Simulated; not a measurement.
# The (100) face of hcp Os (12-atom slab): surface electronic structure

How far below the vacuum do the levels of the (100) face of hcp Os (12-atom slab) lie, and where along the normal do they sit? Spin–orbit coupling is left out of the bands unless a step names it.

Calculated with an electronic-structure code; DFT, PBEsol, plane-wave PAW, default files, scalar-relativistic.

## (1) Set-up

The cell holds 12 atoms: 12 Os. Cell: a = 2.734 Å, b = 4.320 Å, c = 28.628 Å, α = 90.0°, β = 90.0°, γ = 90.0°. It derives from Os. How the cell was made: stoichiometric; both faces alike. Regions: L1, 1 atom (1 Os); L2, 1 atom (1 Os); L3, 1 atom (1 Os); mid, 4 atoms (4 Os); rest, 5 atoms (5 Os). Vacuum lies along c.

## (2) Relaxing the atoms

Levels and vacuum steps follow bond lengths, so the atoms are relaxed first. 4 atoms are held to stand for the bulk.

The input, input.yaml:

```yaml
crystal:
  lattice:
    - [2.7341, 0.0, 0.0]
    - [0.0, 4.3197, 0.0]
    - [0.0, 0.0, 28.628266968]
  atoms:
    - { symbol: Os, position: [1.0, 0.25, 0.72055591] }
    - { symbol: Os, position: [0.5, 0.75, 0.692986422] }
    - { symbol: Os, position: [0.5, 0.25, 0.637847444] }
    - { symbol: Os, position: [1.0, 0.75, 0.610277955] }
    - { symbol: Os, position: [1.0, 0.25, 0.555138978] }
    - { symbol: Os, position: [0.5, 0.75, 0.527569489] }
    - { symbol: Os, position: [0.5, 0.25, 0.472430511] }
    - { symbol: Os, position: [1.0, 0.75, 0.444861022] }
    - { symbol: Os, position: [1.0, 0.25, 0.389722045] }
    - { symbol: Os, position: [0.5, 0.75, 0.362152556] }
    - { symbol: Os, position: [0.5, 0.25, 0.307013578] }
    - { symbol: Os, position: [1.0, 0.75, 0.27944409] }
kpoints:
  mp_grid: { grid: [12, 8, 1] }
scf:
  occupations: { method: fermi_dirac, width: 0.05 }
  n_extra_bands: 11
hamiltonian:
  xc: pbesol
  pseudopotentials: { kind: paw }
output:
  forces: true
  write_potential: true
  volumetric_format: []
relax:
  f_tol: 0.03
  max_steps: 45
  constraints: [{ sites: [4, 5, 6, 7] }]
```

On the command line:

```sh
$ dft run input.yaml --threads 4 --pin off --max-ram 12288MiB --backend cpu --events-out ev --progress --plain --runs-dir out
```

Numbers of over 12 decimals in the logs are rounded to 6 here.

Log:

```text
scf.n_extra_bands = 11 over 96 filled bands (N_el = 192.0): the run solves 107 bands
Engine: dft, aarch64-unknown-linux-gnu
Pseudopotentials: kind: paw
Pseudopotential: Os, paw, valence charge 16, recommended cutoff 420 eV (normal), Os.paw
Functional definition: PBEsol
  exchange = pbesol_x
  correlation = pbesol_c
Crystal: 12 atoms, lattice volume = 338.114 Å³
Basis set: ecut = 420 eV, 6685 PW (Γ), exchange–correlation on 40×60×384 points (8 copies of the dense FFT grid, shifted against one another)
Bands: 107, of which v1, the nominal top of the filled ones, is band 96 counted from 1 (95 counted from 0)
Symmetry: 8 space group operations
Space group: Pmma (ITA 51), of the structure as read, at distance tolerance 7.0e-5 Å
k-points: 35 of 96
Non-local potential: Os, projectors of the file, l = 0: 3, l = 1: 2, l = 2: 2, l = 3: 1
PAW form: soft (Blöchl's): semilocal exchange-correlation on the pseudo side does not see the compensation charge
PAW frozen core: Os, regenerated for the run's functional, and the local potential with it (the file was generated under x = pbe(κ = 0.804, μ = 0.219515), c = pbe(β = 0.066725))
PAW one-centre angular grid: Os, 590 points (default); XC on 64 Gauss nodes
Initial density: superposition of atomic densities (neutral atoms: chi_scale 0, normalization atom), corrected by the library's trained network
Initial wavefunctions: pseudopotential atomic-orbital guess
Functional: x = pbesol(κ = 0.804, μ = 0.123457), c = pbesol(β = 0.046)
SCF iter   1: F=—  HF=-135007.029275 eV  |F-HF|=—  |Δ(HF+E_count)|=         —  Δρ=1.53e-2  dr2=1.30e1  ethr=1.77e-3  ⟨swp⟩=8.2  Hψ=18167  notcnv=0
preconditioner: auto → LDOS  [metal: Δε(μ)=0.003 eV  Ē_g=4.970 eV  σ=0.050 eV  W_gap=0.02  n_scr=78 (ndim 8)  ℏωp=19.8 eV  f_vac=0.452  D(μ)=10.89/eV (n_scr^D=68)  β→1.0]
SCF iter   2: F=—  HF=-135006.821154 eV  |F-HF|=—  |Δ(HF+E_count)|=   2.08e-1  Δρ=5.77e-3  dr2=1.34e-1  ethr=1.77e-3  ⟨swp⟩=2.0  Hψ=4752  notcnv=0  defer=16
SCF iter   3: F=—  HF=-135006.803286 eV  |F-HF|=—  |Δ(HF+E_count)|=   1.79e-2  Δρ=2.65e-3  dr2=4.69e-2  ethr=6.96e-5  ⟨swp⟩=2.9  Hψ=7828  notcnv=0  defer=25
SCF iter   4: F=—  HF=-135006.792868 eV  |F-HF|=—  |Δ(HF+E_count)|=   1.04e-2  Δρ=6.08e-4  dr2=2.65e-3  ethr=2.44e-5  ⟨swp⟩=2.5  Hψ=6600  notcnv=0  defer=25
SCF iter   5: F=—  HF=-135006.792730 eV  |F-HF|=—  |Δ(HF+E_count)|=   1.37e-4  Δρ=1.55e-4  dr2=2.37e-4  ethr=1.38e-6  ⟨swp⟩=3.0  Hψ=7559  notcnv=0  defer=25
SCF iter   6: F=—  HF=-135006.792732 eV  |F-HF|=—  |Δ(HF+E_count)|=   1.59e-6  Δρ=6.91e-5  dr2=3.18e-5  ethr=1.23e-7  ⟨swp⟩=2.5  Hψ=6032  notcnv=0  defer=25
SCF iter   7: F=-135006.792730 eV  HF=-135006.792731 eV  |F-HF|=7.05e-7  |Δ(HF+E_count)|=   8.69e-7  Δρ=2.56e-5  dr2=4.06e-6  ethr=1.17e-8  ⟨swp⟩=13.9  Hψ=37055  notcnv=0
SCF 1 converged in 7 iterations: F = -135006.792730 eV  dr2 = 4.06e-6
  Residual-converged pass: ⟨swp⟩=1.0  Hψ=3885  notcnv=0  max |occ|·‖R‖ = 7.1e-9 eV (tolerance 1.0e-8 eV)  dr2=4.06e-6  dr2_onsite=3.12e-8  max |Δocc| = 3.3e-10
  greatest PAW one-centre occupation: 1.000 electrons in one spin orbital (limit 2), on the Os atom at site 7 (counted from 0), in its partial waves of l = 0
relax step   1: F+E_penalty+E_count = -135006.79273016 eV  Δ(F+E_penalty+E_count) = +0.000e0 eV  max|allowed force component| = 1.574e0 eV/Å  Δτ_max = 0.0000 Å  (7 SCF iters, dr2 threshold 2.25e-5 eV, accepted)
Initial density: handed on by an earlier stage of this run
Initial wavefunctions: those handed on with the density
iter 1 solved again at ethr=3.74e-4 eV; its pass at ethr=3.10e-3 eV (dr2=7.17e-1 eV) is discarded
SCF iter   1: F=—  HF=-135007.006052 eV  |F-HF|=—  |Δ(HF+E_count)|=         —  Δρ=1.09e-2  dr2=7.40e-1  ethr=3.74e-4  ⟨swp⟩=2.1  Hψ=14958  notcnv=0  defer=26
preconditioner: auto → LDOS  [metal: Δε(μ)=0.020 eV  Ē_g=5.055 eV  σ=0.050 eV  W_gap=0.10  n_scr=78 (ndim 8)  ℏωp=19.8 eV  f_vac=0.463  D(μ)=12.22/eV (n_scr^D=82)  β→1.0]
SCF iter   2: F=—  HF=-135006.984530 eV  |F-HF|=—  |Δ(HF+E_count)|=   2.15e-2  Δρ=5.74e-3  dr2=2.43e-1  ethr=3.74e-4  ⟨swp⟩=3.3  Hψ=6266  notcnv=0  defer=26
SCF iter   3: F=—  HF=-135006.936551 eV  |F-HF|=—  |Δ(HF+E_count)|=   4.80e-2  Δρ=2.17e-3  dr2=5.54e-2  ethr=1.27e-4  ⟨swp⟩=3.0  Hψ=8094  notcnv=0  defer=30
SCF iter   4: F=—  HF=-135006.926344 eV  |F-HF|=—  |Δ(HF+E_count)|=   1.02e-2  Δρ=6.24e-4  dr2=5.07e-3  ethr=2.88e-5  ⟨swp⟩=2.6  Hψ=6693  notcnv=0  defer=39
SCF iter   5: F=—  HF=-135006.926217 eV  |F-HF|=—  |Δ(HF+E_count)|=   1.26e-4  Δρ=2.19e-4  dr2=5.96e-4  ethr=2.64e-6  ⟨swp⟩=2.3  Hψ=6597  notcnv=0  defer=39
SCF iter   6: F=-135006.926175 eV  HF=-135006.926233 eV  |F-HF|=5.84e-5  |Δ(HF+E_count)|=   1.60e-5  Δρ=8.78e-5  dr2=8.50e-5  ethr=5.21e-8  ⟨swp⟩=13.1  Hψ=41762  notcnv=0
SCF 2 converged in 6 iterations: F = -135006.926175 eV  dr2 = 8.50e-5
  greatest PAW one-centre occupation: 1.000 electrons in one spin orbital (limit 2), on the Os atom at site 9 (counted from 0), in its partial waves of l = 0
relax step   2: F+E_penalty+E_count = -135006.92617495 eV  Δ(F+E_penalty+E_count) = -1.334e-1 eV  max|allowed force component| = 1.089e0 eV/Å  Δτ_max = 0.1947 Å  (6 SCF iters, dr2 threshold 1.00e-4 eV, accepted)
SCF iter   1: F=—  HF=-135007.034464 eV  |F-HF|=—  |Δ(HF+E_count)|=         —  Δρ=4.49e-3  dr2=3.23e-1  ethr=4.43e-4  ⟨swp⟩=4.5  Hψ=7907  notcnv=0  defer=42
preconditioner: auto → LDOS  [metal: Δε(μ)=0.009 eV  Ē_g=5.017 eV  σ=0.050 eV  W_gap=0.05  n_scr=78 (ndim 8)  ℏωp=19.8 eV  f_vac=0.460  D(μ)=11.92/eV (n_scr^D=78)  β→1.0]
SCF iter   2: F=—  HF=-135007.025998 eV  |F-HF|=—  |Δ(HF+E_count)|=   8.47e-3  Δρ=2.14e-3  dr2=4.50e-2  ethr=1.68e-4  ⟨swp⟩=2.2  Hψ=6208  notcnv=0  defer=40
SCF iter   3: F=—  HF=-135007.023624 eV  |F-HF|=—  |Δ(HF+E_count)|=   2.37e-3  Δρ=1.34e-3  dr2=2.01e-2  ethr=2.34e-5  ⟨swp⟩=3.0  Hψ=8173  notcnv=0  defer=40
SCF iter   4: F=—  HF=-135007.018731 eV  |F-HF|=—  |Δ(HF+E_count)|=   4.89e-3  Δρ=1.89e-4  dr2=4.06e-4  ethr=1.05e-5  ⟨swp⟩=2.1  Hψ=5757  notcnv=0  defer=40
SCF iter   5: F=-135007.018763 eV  HF=-135007.018770 eV  |F-HF|=6.71e-6  |Δ(HF+E_count)|=   3.90e-5  Δρ=8.23e-5  dr2=2.97e-5  ethr=3.86e-8  ⟨swp⟩=13.1  Hψ=41979  notcnv=0
SCF 3 converged in 5 iterations: F = -135007.018763 eV  dr2 = 2.97e-5
relax step   3: F+E_penalty+E_count = -135007.01876288 eV  Δ(F+E_penalty+E_count) = -9.259e-2 eV  max|allowed force component| = 1.065e-1 eV/Å  Δτ_max = 0.0488 Å  (5 SCF iters, dr2 threshold 7.41e-5 eV, accepted)
SCF iter   1: F=—  HF=-135007.019869 eV  |F-HF|=—  |Δ(HF+E_count)|=         —  Δρ=8.25e-4  dr2=8.84e-3  ethr=9.74e-5  ⟨swp⟩=2.1  Hψ=6196  notcnv=0  defer=41
preconditioner: auto → LDOS  [metal: Δε(μ)=0.012 eV  Ē_g=5.003 eV  σ=0.050 eV  W_gap=0.06  n_scr=78 (ndim 8)  ℏωp=19.8 eV  f_vac=0.459  D(μ)=12.36/eV (n_scr^D=82)  β→1.0]
SCF iter   2: F=—  HF=-135007.019383 eV  |F-HF|=—  |Δ(HF+E_count)|=   4.86e-4  Δρ=3.36e-4  dr2=8.81e-4  ethr=4.61e-6  ⟨swp⟩=2.1  Hψ=6154  notcnv=0  defer=38
SCF iter   3: F=—  HF=-135007.019346 eV  |F-HF|=—  |Δ(HF+E_count)|=   3.69e-5  Δρ=2.11e-4  dr2=5.12e-4  ethr=4.59e-7  ⟨swp⟩=2.9  Hψ=7637  notcnv=0  defer=38
SCF iter   4: F=—  HF=-135007.019247 eV  |F-HF|=—  |Δ(HF+E_count)|=   9.91e-5  Δρ=9.20e-5  dr2=8.27e-5  ethr=2.67e-7  ⟨swp⟩=2.5  Hψ=6104  notcnv=0  defer=38
SCF iter   5: F=—  HF=-135007.019474 eV  |F-HF|=—  |Δ(HF+E_count)|=   2.27e-4  Δρ=1.71e-5  dr2=3.88e-6  ethr=4.31e-8  ⟨swp⟩=2.0  Hψ=6619  notcnv=0  defer=38
SCF iter   6: F=—  HF=-135007.019474 eV  |F-HF|=—  |Δ(HF+E_count)|=   3.27e-7  Δρ=5.24e-6  dr2=1.98e-7  ethr=2.02e-9  ⟨swp⟩=3.3  Hψ=7685  notcnv=0  defer=38
SCF iter   7: F=-135007.019474 eV  HF=-135007.019474 eV  |F-HF|=1.32e-8  |Δ(HF+E_count)|=   8.65e-8  Δρ=2.04e-6  dr2=2.46e-8  ethr=5.21e-11  ⟨swp⟩=11.8  Hψ=31059  notcnv=0
SCF 4 converged in 7 iterations: F = -135007.019474 eV  dr2 = 2.46e-8
relax step   4: F+E_penalty+E_count = -135007.01947364 eV  Δ(F+E_penalty+E_count) = -7.108e-4 eV  max|allowed force component| = 3.606e-2 eV/Å  Δτ_max = 0.0141 Å  (7 SCF iters, accepted)
SCF iter   1: F=—  HF=-135007.019672 eV  |F-HF|=—  |Δ(HF+E_count)|=         —  Δρ=3.72e-4  dr2=2.31e-3  ethr=8.07e-6  ⟨swp⟩=2.0  Hψ=6481  notcnv=0  defer=38
preconditioner: auto → LDOS  [metal: Δε(μ)=0.004 eV  Ē_g=5.009 eV  σ=0.050 eV  W_gap=0.02  n_scr=78 (ndim 8)  ℏωp=19.8 eV  f_vac=0.459  D(μ)=12.31/eV (n_scr^D=82)  β→1.0]
SCF iter   2: F=—  HF=-135007.019551 eV  |F-HF|=—  |Δ(HF+E_count)|=   1.21e-4  Δρ=1.18e-4  dr2=1.32e-4  ethr=1.20e-6  ⟨swp⟩=2.0  Hψ=5872  notcnv=0  defer=38
SCF iter   3: F=—  HF=-135007.019564 eV  |F-HF|=—  |Δ(HF+E_count)|=   1.30e-5  Δρ=1.03e-4  dr2=9.92e-5  ethr=6.85e-8  ⟨swp⟩=3.0  Hψ=8461  notcnv=0  defer=38
SCF iter   4: F=—  HF=-135007.019776 eV  |F-HF|=—  |Δ(HF+E_count)|=   2.12e-4  Δρ=1.67e-5  dr2=2.61e-6  ethr=5.17e-8  ⟨swp⟩=2.0  Hψ=5905  notcnv=0  defer=38
SCF iter   5: F=—  HF=-135007.019776 eV  |F-HF|=—  |Δ(HF+E_count)|=   7.07e-7  Δρ=5.89e-6  dr2=2.26e-7  ethr=1.36e-9  ⟨swp⟩=3.1  Hψ=7497  notcnv=0  defer=38
SCF iter   6: F=-135007.019777 eV  HF=-135007.019777 eV  |F-HF|=3.79e-8  |Δ(HF+E_count)|=   2.85e-7  Δρ=1.71e-6  dr2=1.65e-8  ethr=5.21e-11  ⟨swp⟩=11.5  Hψ=31176  notcnv=0
SCF 5 converged in 6 iterations: F = -135007.019777 eV  dr2 = 1.65e-8
relax step   5: F+E_penalty+E_count = -135007.01977667 eV  Δ(F+E_penalty+E_count) = -3.030e-4 eV  max|allowed force component| = 4.535e-3 eV/Å  Δτ_max = 0.0049 Å  (6 SCF iters, accepted)
NSCF: frozen V_eff on 35 k-points
the band table was solved once a step of the walk had ended and its energy, with any forces and stress, was formed, with the checks that follow a solve (17118 applications of the Hamiltonian). They found nothing against the state; the energy, forces and stress were not computed again (output.eigenvalues in the input reference)
WARN: The output density's exchange-correlation potential varies sharply where the density is thin. Do not read a vacuum level from v_tot or v_xc, or from such a field of the output density. On a cell that repeats whose density bears no net charge and no dipole along the vacuum's axis use v_es (v_loc + v_h of the components); under efield.dipole_correction with no amplitude use v_es + v_field, which holds any externa [...]
SCF converged after 6 iterations
Free energy (F): -135007.019777 eV
Harris-Foulkes:  -135007.019777 eV  (|F-HF|=3.79e-8)
Internal energy: -135006.919341 eV  (E = F + TS)
E sigma→0 (E₀):  -135006.969559 eV
Entropy (-TS):   -0.100436 eV (-8.370 meV/atom)
Fermi energy:    10.270243 eV
--- Per-component energies (eV) ---
  E_band       = -3791.571421
  E_kinetic    = 6740.986003
  E_local      = -360676.889562  (includes V_loc(G=0)·N_el)
  E_nonlocal   = 17.254198
  E_hartree    = 178034.979137
  E_xc         = -3177.452879
  E_vxc        = -3398.012369  (∫ρ·V_xc dr)
  E_paw        = -106559.260024  (= ΣΔE_a)
  E_vpaw       = -2544.910445  (= ΣTr[D̂ρ^β])
  E_aug_tail   = -0.000956  (compensation charges beyond the density's cutoff)
  E_ewald      = 150610.489546
  E_core_change = 2.975196  (= ΣΔE_core)
  E_smearing   = -0.100436  (= −TS)
  E_closure    = -0.000000  (closes the sum)
  Σ components = -135007.019777   (vs F -135007.019777, Δ=0.00e0)
--- Forces (eV/Å), atoms counted from 1 ---
  atom   1  Os     0.00000000     0.00000000     0.00115243
  atom   2  Os     0.00000000     0.00000000    -0.00026787
  atom   3  Os     0.00000000     0.00000000    -0.00453497
  atom   4  Os     0.00000000     0.00000000     0.00333243
  atom   5  Os     0.00000000     0.00000000    -0.21909938
  atom   6  Os     0.00000000     0.00000000    -0.01839080
  atom   7  Os     0.00000000     0.00000000     0.01839080
  atom   8  Os     0.00000000     0.00000000     0.21909938
  atom   9  Os     0.00000000     0.00000000    -0.00333243
  atom  10  Os     0.00000000     0.00000000     0.00453497
  atom  11  Os     0.00000000     0.00000000     0.00026787
  atom  12  Os     0.00000000     0.00000000    -0.00115243
  max |Σ_I F_I| component: 2.86e-17 eV/Å
--- Band table (eV; the first three rows and the last of 35) ---
  k-point 0: bands = [... 92 lower, 8.7584, 8.8534, 8.9786, 9.2511, 9.2667, 9.4328, 9.4591, 10.2524, ... 7 higher]
  k-point 1: bands = [... 92 lower, 8.9805, 9.0352, 9.1652, 9.4572, 9.5750, 9.7895, 9.8057, 10.2028, ... 7 higher]
  k-point 2: bands = [... 92 lower, 9.4179, 9.4782, 9.5168, 9.5723, 9.7409, 9.9701, 10.1688, 10.1766, ... 7 higher]
  k-point 34: bands = [... 92 lower, 10.5709, 10.5709, 10.9269, 10.9269, 11.0578, 11.0578, 11.9850, 11.9850, ... 7 higher]
--- Relaxed structure (5 steps of the walk, 5 accepted, 0 SCFs on fresh bases) ---
  F+E_penalty+E_count = -135007.01977667 eV   max|allowed force component| = 4.535e-3 eV/Å
  atoms:
    - { symbol: Os, position: [1.0, 0.25, 0.715779] }
    - { symbol: Os, position: [0.5, 0.75, 0.692778] }
    - { symbol: Os, position: [0.5, 0.25, 0.637744] }
    - { symbol: Os, position: [1.0, 0.75, 0.610512] }
    - { symbol: Os, position: [1.0, 0.25, 0.555138978] }
    - { symbol: Os, position: [0.5, 0.75, 0.527569489] }
    - { symbol: Os, position: [0.5, 0.25, 0.472430511] }
    - { symbol: Os, position: [1.0, 0.75, 0.444861022] }
    - { symbol: Os, position: [1.0, 0.25, 0.389488] }
    - { symbol: Os, position: [0.5, 0.75, 0.362256] }
    - { symbol: Os, position: [0.5, 0.25, 0.307222] }
    - { symbol: Os, position: [1.0, 0.75, 0.284221] }
```

Run time: 94 s. Hardware: 4 threads of Arm Neoverse V1, shared host; peak memory 1.6 GiB; 6.2 min of CPU time.

Step by step:

```csv
step,energy less that of the first step (eV),largest force component (eV/Å)
1,0.0000,1.5741
2,-0.1334,1.0891
3,-0.2260,0.1065
4,-0.2267,0.0361
5,-0.2270,0.0045
```

Forces are held to the 8 operations that the run works with; a distortion that breaks them can't arise in this run.

The atoms that moved most (Å):

```csv
atom,dx,dy,dz,length
Os12,0.000,0.000,0.137,0.137
Os1,0.000,0.000,-0.137,0.137
Os9,0.000,0.000,-0.007,0.007
Os4,0.000,0.000,0.007,0.007
Os2,0.000,0.000,-0.006,0.006
Os11,0.000,0.000,0.006,0.006
```

The relaxed structure:

```cif
data_structure
_symmetry_space_group_name_H-M 'P 1'
_symmetry_Int_Tables_number 1
_cell_length_a 2.7341
_cell_length_b 4.3197
_cell_length_c 28.6283
_cell_angle_alpha 90.000
_cell_angle_beta 90.000
_cell_angle_gamma 90.000
_cell_volume 338.11
loop_
_atom_site_label
_atom_site_type_symbol
_atom_site_fract_x
_atom_site_fract_y
_atom_site_fract_z
_atom_site_occupancy
Os1 Os 0.00000 0.25000 0.71578 1
Os2 Os 0.50000 0.75000 0.69278 1
Os3 Os 0.50000 0.25000 0.63774 1
Os4 Os 0.00000 0.75000 0.61051 1
Os5 Os 0.00000 0.25000 0.55514 1
Os6 Os 0.50000 0.75000 0.52757 1
Os7 Os 0.50000 0.25000 0.47243 1
Os8 Os 0.00000 0.75000 0.44486 1
Os9 Os 0.00000 0.25000 0.38949 1
Os10 Os 0.50000 0.75000 0.36226 1
Os11 Os 0.50000 0.25000 0.30722 1
Os12 Os 0.00000 0.75000 0.28422 1
```

Numbers from this step:

| Property | Result |
| --- | --- |
| free energy | -135007.0198 eV |
| energy at zero smearing | -135006.9696 eV |
| smearing term TS | 0.1004 eV |
| Fermi energy | 10.27 eV |
| symmetry operations | 8 |
| work function, upper face | 5.208 eV |
| work function, lower face | 5.208 eV |

The relaxation ends 19 meV an atom lower, with a largest force component of 0.0045 eV/Å on the free atoms.

[end of part 1 of 3]

[Logs are printed without paths, hosts, clocks, repeated set-up lines and the standing remarks that a program may print on its own settings, such as how far it seeks lower states.]

[Hosts, paths, dates, database ids (printed as entryN), source tags and the programs' standing remarks are cut or masked in the printed files.]

[Maps of the electrostatic potential energy from the program leave out the sawtooth potential of an applied field or a dipole correction, so their vacuum need not be flat; work functions include it.]
